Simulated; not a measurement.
# Charge state +1 of Cd_Al in AlN (F-43m), part 2 of 2

How does the lattice of AlN (F-43m) respond to Cd_Al at charge +1, and which states lie at the filling edge? The model is a cell of 54 host atoms with 1 Al taken out and 1 Cd put in.

Plane-wave PAW DFT, r2SCAN; relaxation and single points of a defect supercell at fixed charge in a uniform background.

So far: The structure; Relaxation, r2SCAN.

## Step 2: Relaxation, r2SCAN (continued)

Level of this step: plane-wave PAW DFT, r2SCAN; relaxation of all atoms of a defect supercell at fixed charge in a uniform background; PAW set soft_1.

Step by step:

```csv
step,energy less that of the first step (eV),largest force component (eV/Å)
1,0.0000,5.5833
2,-3.5446,1.7584
3,-4.3859,0.3946
4,-4.2812,0.7605
5,-4.4167,0.0440
6,-4.4175,0.0193
```

Relaxation step 4 was tried and not accepted.

The atoms that moved most (Å, from the sites as typed, ahead of the random displacement, the mean shift of all atoms taken out):

```csv
atom,dx,dy,dz,length
N18,0.140,-0.162,-0.162,0.268
N30,-0.153,0.140,-0.156,0.259
N34,-0.152,-0.154,0.139,0.257
N36,0.125,0.129,0.130,0.222
Al17,-0.025,-0.041,-0.041,0.063
Al29,-0.038,-0.022,-0.038,0.058
Al33,-0.038,-0.037,-0.021,0.057
Al13,0.028,0.028,-0.026,0.048
```

The largest force component ends at 0.0193 eV/Å, within the tolerance of 0.02 eV/Å. The energy fell by 4.42 eV, counted from the randomly displaced start.

Neighbours of Cd35 at the end:

```csv
atom,distance (Å)
N36,2.104
N34,2.156
N30,2.156
N18,2.158
Al31,3.105
Al23,3.106
Al53,3.111
Al13,3.123
Al5,3.123
Al25,3.127
Al21,3.129
Al47,3.129
Al51,3.130
Al17,3.152
Al29,3.153
Al33,3.153
```

## Step 3: Single point on the relaxed structure

The relaxed structure is kept and the sampling changed to a 2×2×2 shifted mesh. This run also reports how far each state near the gap is spread.

The sampling is now a 2×2×2 shifted mesh.

Contents of qp1.point/input.yaml:

```yaml
crystal:
  checkpoint: "../qp1.relax_smeared.run"
  host: checkpoint
total_charge: 1
basis:
  ecutwfc: 500
  xc_grid: 2
hamiltonian:
  xc: r2scan
  pseudopotentials: { kind: paw, paw: { folder: soft_1 } }
kpoints:
  mp_grid: { grid: [2, 2, 2], shift: [0.5, 0.5, 0.5] }
scf:
  occupations: { method: fermi_dirac, width: 0.01 }
  max_iter: 100
output:
  forces: true
  eigenvalues: true
  charged_corrections:
    epsilon: 4.64
    static_epsilon: 8.51
    defect_position: [0.333333, 0.666667, 0.666667]
  eigenstates: { localisation: true }
  populations: true
  band_densities: [{ bands: [v1, v1] }, { bands: [c1, c1] }]
  write_density: true
  write_potential: true
  volumetric_format: npy
checkpoint:
  read: "../qp1.relax_smeared.run"
  write: "../qp1.point.run"
  compress: false
  write_wavefunctions: false
  write_every: 100000
```

Launch:

```bash
> dft run input.yaml --threads 4 --pin off --max-ram 7536MiB --backend cpu --events-out ev --progress --plain --runs-dir out
```

Numbers of over 12 decimals in the logs are rounded to 6 here.

The program printed:

```text
[...]
crystal.checkpoint: the structure is that of <dir>, a `relax` run, at its step 6: its result, under r2scan at a charge of 1 e; 54 atoms read, 0 with a starting moment; crystal.structure_sha256 for this input is
[...]
Crystal: 54 atoms, lattice volume = 563.102 Å³
Basis set: ecut = 500 eV, 14331 PW (Γ), exchange–correlation on 144×144×144 points (8 copies of the dense FFT grid, shifted against one another)
Bands: 170, of which v1, the nominal top of the filled ones, is band 116 counted from 1 (115 counted from 0)
Symmetry: 1 space group operations
[...]
k-points: 4 of 8 (time reversal used)
[...]
Stability of the state it starts from, as read at its close in the unpolarized treatment: not read negative (Ritz values of 1 − χ₀K, real part plus size of imaginary part, from 1.0 to 1.4, by its mixing steps under no symmetry)
[...]
SCF iter  15: F=-32796.542554 eV  HF=-32796.542554 eV  |F-HF|=4.74e-9  |Δ(HF+E_count)|=   1.74e-9  Δρ=8.91e-7  dr2=6.51e-9  dr2_τ=5.91e-10  ethr=4.31e-11  ⟨swp⟩=6.0  Hψ=2758  notcnv=0
SCF 1 converged in 15 iterations: F = -32796.542554 eV  dr2 = 6.51e-9
[...]
SCF converged after 15 iterations
Free energy (F): -32796.542554 eV
[...]
Internal energy: -32796.525209 eV  (E = F + TS)
E sigma→0 (E₀):  -32796.533882 eV
Entropy (-TS):   -0.017345 eV (-0.321 meV/atom)
Fermi energy:    7.298849 eV
[...]
--- Forces (eV/Å), atoms counted from 1 ---
  atom   1  Al     0.04699746     0.03797029     0.04050987
  atom   2  N     -0.05903629    -0.04595881    -0.04889605
  [... 15 atoms left out ...]
  atom  18  N      0.04096768     0.12204427     0.11828350
  [... 2 atoms left out ...]
  atom  21  Al    -0.04131580     0.02023463     0.00641309
  [... 1 atom left out ...]
  atom  23  Al     0.10973873    -0.15842777     0.09876839
  [... 6 atoms left out ...]
  atom  30  N      0.10328476     0.04683037     0.09040968
  atom  31  Al     0.10387754     0.09874730    -0.16423940
  [... 2 atoms left out ...]
  atom  34  N      0.09479325     0.08757676     0.04693339
  atom  35  Cd    -0.16068826    -0.16470846    -0.16289978
  atom  36  N      0.02735955     0.02222590     0.02266041
  [... 14 atoms left out ...]
  atom  51  Al     0.01205793    -0.06087573     0.01851082
  [... 1 atom left out ...]
  atom  53  Al    -0.16151273     0.11001026     0.11036718
  [... 1 atom left out ...]
  max |Σ_I F_I| component: 1.12e-2 eV/Å
--- Charged-cell corrections in eV (Makov–Payne, q = +1.000 e, ε = 4.640 of the electrons, 8.510 with the ions) ---
[...]
E_corr1          = +0.542727  (monopole, q²α_M/2εL)
  F Makov-Payne    = n/a  (the rows are of the electrons' constant alone; dft place-levels tells what screens the charge)
[...]
--- Band table (eV) ---
[...]
[... further k-points left out ...]
--- Löwdin populations: 54 sites ---
  site symbol       q [e]
     0     Al      1.8748
     1      N      6.0373
  [... 15 atoms left out ...]
    17      N      5.9723
  [... 2 atoms left out ...]
    20     Al      1.9037
  [... 1 atom left out ...]
    22     Al      1.9019
  [... 6 atoms left out ...]
    29      N      5.9751
    30     Al      1.9020
  [... 2 atoms left out ...]
    33      N      5.9759
    34     Cd     18.4091
    35      N      6.0761
  [... 14 atoms left out ...]
    50     Al      1.9040
  [... 1 atom left out ...]
    52     Al      1.9013
  [... 1 atom left out ...]
  spilling = 0.007745 (of n_electrons = 232.000000)
--- Band densities, each state counted as filled ---
  window                                       electrons  max residual (eV)  cut levels
  bands: [v1, v1]                               2.000000             3.5e-6           0
  bands: [c1, c1]                               2.000000             4.7e-6           0
```

It took 60 s on 4 threads of Arm Neoverse V1, shared host; peak memory 2.6 GiB.

Under r2SCAN at a 2×2×2 shifted mesh the largest force component on this structure is 0.16 eV/Å, so it isn't at rest in these settings.

From eigenstates.tsv, first k-point; energies on the run's zero. The participation number counts the atoms that a state is spread over, of 54; bands count from 0.

```csv
spin,band,energy (eV),occupation,participation,largest share on,share
both,109,6.632,2.00,29.2,N14,0.05
both,110,6.703,2.00,29.6,N28,0.07
both,111,6.703,2.00,29.4,N12,0.06
both,112,6.901,2.00,24.8,N10,0.07
both,113,6.902,2.00,24.8,N10,0.07
both,114,7.111,2.00,6.0,N36,0.36
both,115,7.368,0.00,7.4,N34,0.25
both,116,7.372,0.00,7.4,N18,0.30
both,117,12.040,0.00,37.8,Cd35,0.08
both,118,12.276,0.00,49.9,N10,0.03
both,119,12.313,0.00,48.5,Al9,0.03
```

Löwdin populations of the atoms near the centre, and their excess over far atoms of the same element, which can also hold differences between inequivalent host sites (the log counts sites from 0):

```csv
atom,distance from the centre (Å),electrons,excess
Cd35,0.01,18.409,-
N36,2.11,6.076,0.048
N34,2.15,5.976,-0.052
N30,2.15,5.975,-0.053
N18,2.16,5.972,-0.056
Al23,3.11,1.902,0.029
Al53,3.11,1.901,0.029
Al31,3.11,1.902,0.030
```

Electrostatic potential energy in the ac plane at fractional y = 0.667, through the centre, with atoms of Al and Cd within 0.45 Å of it. With pseudopotentials it is smooth inside the atoms' cores, unlike the true potential.

Ten even steps from '0' (-10 eV) to '9' (17 eV), each cell a mean:
```
85147742584257633782367523
11146764221257763221267752
54456776543467776533567776
65667766776567777765677777
64467644566446655663256656
35456400025545421244135312
32566400001566414523555225
83367500000267516972466339
85157630000057632782267525
22146763000046763221267642
43457776521356776533567765
65567777766667777765677777
65236655666667655663256555
35314521245446521244135311
42455513423545414423555225
94267525972466516972466328
86147642793267632783267524
22146763232257763221257652
43356776532467776533467776
76567777765567777765677667
65236655564246655663256545
24314521134225411244135311
42455514632555314424555236
94267624992367517962576329
```
Columns run along a (9.3 Å; values clipped at the 3rd and 97th percentile), rows up along c (9.3 Å). Atoms in or near the plane, at fractional coordinates: Al at (0.00, 0.01), Al at (0.00, 0.33), Al at (0.00, 0.66), Al at (0.33, 0.00), Al at (0.33, 0.33), Cd at (0.33, 0.67), Al at (0.67, 0.00), Al at (0.67, 0.33), Al at (0.67, 0.67).

Valence density in the ac plane at fractional y = 0.667, through the centre, with atoms of Al and Cd within 0.45 Å of it. It is the smooth field of the valence electrons, not physical close to the nuclei.

Ten steps, logarithmic in the rise over the least value, from '_' (0 e/Å³) to '@' (21 e/Å³), each cell a mean:
```
______......____________......____________......____
....______________......____________....__________..
::::....________....::::..________..::::..________..
::--::::..______....::--::..______..::----::..____..
::----::....::::....::----::..____..::--==--::..__..
::------::::==++++--::------::..__..::--==--::..__..
..::::::::::++%%%%##==::::::::..____..::----::::____
____........++%%@@@@##--........______..::::::..____
__________..::**%%@@%%++..______________........____
......______..--++##**==::________......____________
..::::..________::----::..________..::::....______..
::----::..______....::::..________..::----::..____..
::--==--::..____....::::::....____..::--==--::..__..
..::--==--::..____..::----::....__..::--==--::..____
__::::----::..____..::------::..____..::----::::____
____..::::::..______..::::::::..______..::::::..____
______........________..........________........____
......______________....____________....____________
..::::..________..::::....________..::::....______..
::----::..______..::----::..______..::----::..____..
::--==--::..____..::--==--::..____..::--==--::..__..
..::--==--::..__..::--====--::..__..::--==--::..____
__::::----::..____..::------::..____..::----::::____
____..::::::..______....::::....______....::::..____
```
Columns run along a (9.3 Å), rows up along c (9.3 Å). Atoms in or near the plane, at fractional coordinates: Al at (0.00, 0.01), Al at (0.00, 0.33), Al at (0.00, 0.66), Al at (0.33, 0.00), Al at (0.33, 0.33), Cd at (0.33, 0.67), Al at (0.67, 0.00), Al at (0.67, 0.33), Al at (0.67, 0.67).

From the caveats of place-levels on the r2SCAN run of this state at a 2×2×2 shifted mesh, each cut to its opening words:

- charge +1: it parts from the run at its places by a charge that spreads by about 1.4 Å along one vector (1.3 Å or more is wide), by its potential at epsilon 4.64, taken [...]
- charge +1: its alignment with the host at atomic sites is doubtful: the mean over the far sites moves by -0.1124 eV from their farther parts to their nearer, more than [...]

## Step 4: Results

| Item | Value |
| --- | --- |
| charge | +1 |
| total moment | none, the run has no spin polarisation |
| energy over the lowest state of this charge, uncorrected | 0.24 eV |
| energy gained in the first finished relaxation of this state as set up | 4.42 eV, from the randomly displaced start |
| largest displacement from the ideal sites | 0.27 Å |
| neighbours of Cd35 | N 2.10, N 2.16, N 2.16, N 2.16, Al 3.10, Al 3.11, Al 3.11, Al 3.12, Al 3.12, Al 3.13, Al 3.13, Al 3.13, Al 3.13, Al 3.15 Å |
| correction by place-levels, image charge and alignment (r2SCAN) | 0.56 eV |
| move of Cd35 off its site | 0.01 Å |
| states at the filling edge | filled in part |

**Reading.** At charge +1 the cell relaxes by 4.42 eV from its start (a figure that depends in part on that start) in its first finished relaxation; after the last one (r2SCAN) atoms stand up to 0.27 Å from the ideal sites. place-levels (r2SCAN) holds charge +1 at 2 μB (lowest) and 0 μB (0.22 eV over the lowest), and puts (+1/0) at 0.30 eV above the valence top, with a gap of 3.92 eV. Another run of this charge, with another spin or start, lies 0.24 eV lower under r2SCAN at a 2×2×2 shifted mesh, so this is not the ground state. The energy fell by 4.418 eV from the randomly displaced start; against the sites as typed, N18 ends farthest off, by 0.27 Å, once the mean shift is taken out. Under r2SCAN at a 2×2×2 shifted mesh, some levels at the filling edge are filled in part, under a smearing of 0.01 eV. Fixed occupations did not converge here, and a width of 0.01 eV did. Limits: r2SCAN makes the gap too small and tends to spread out bound carriers; spin–orbit coupling, which can matter with heavy atoms, is left out; force components of up to 0.16 eV/Å remain in a run at the final settings.

[Logs are printed without paths, hosts, clocks, repeated set-up lines and the standing remarks that a program may print on its own settings, such as how far it seeks lower states.]

[Hosts, paths, dates, database ids (printed as entryN), source tags and the programs' standing remarks are cut or masked in the printed files.]

[A defect's name tells the site on which it was built; relaxed atoms can leave that site.]

[For some hosts the program warned that the k-mesh of the response run may be too coarse for force constants and the static dielectric constant; such warnings are not shown here.]
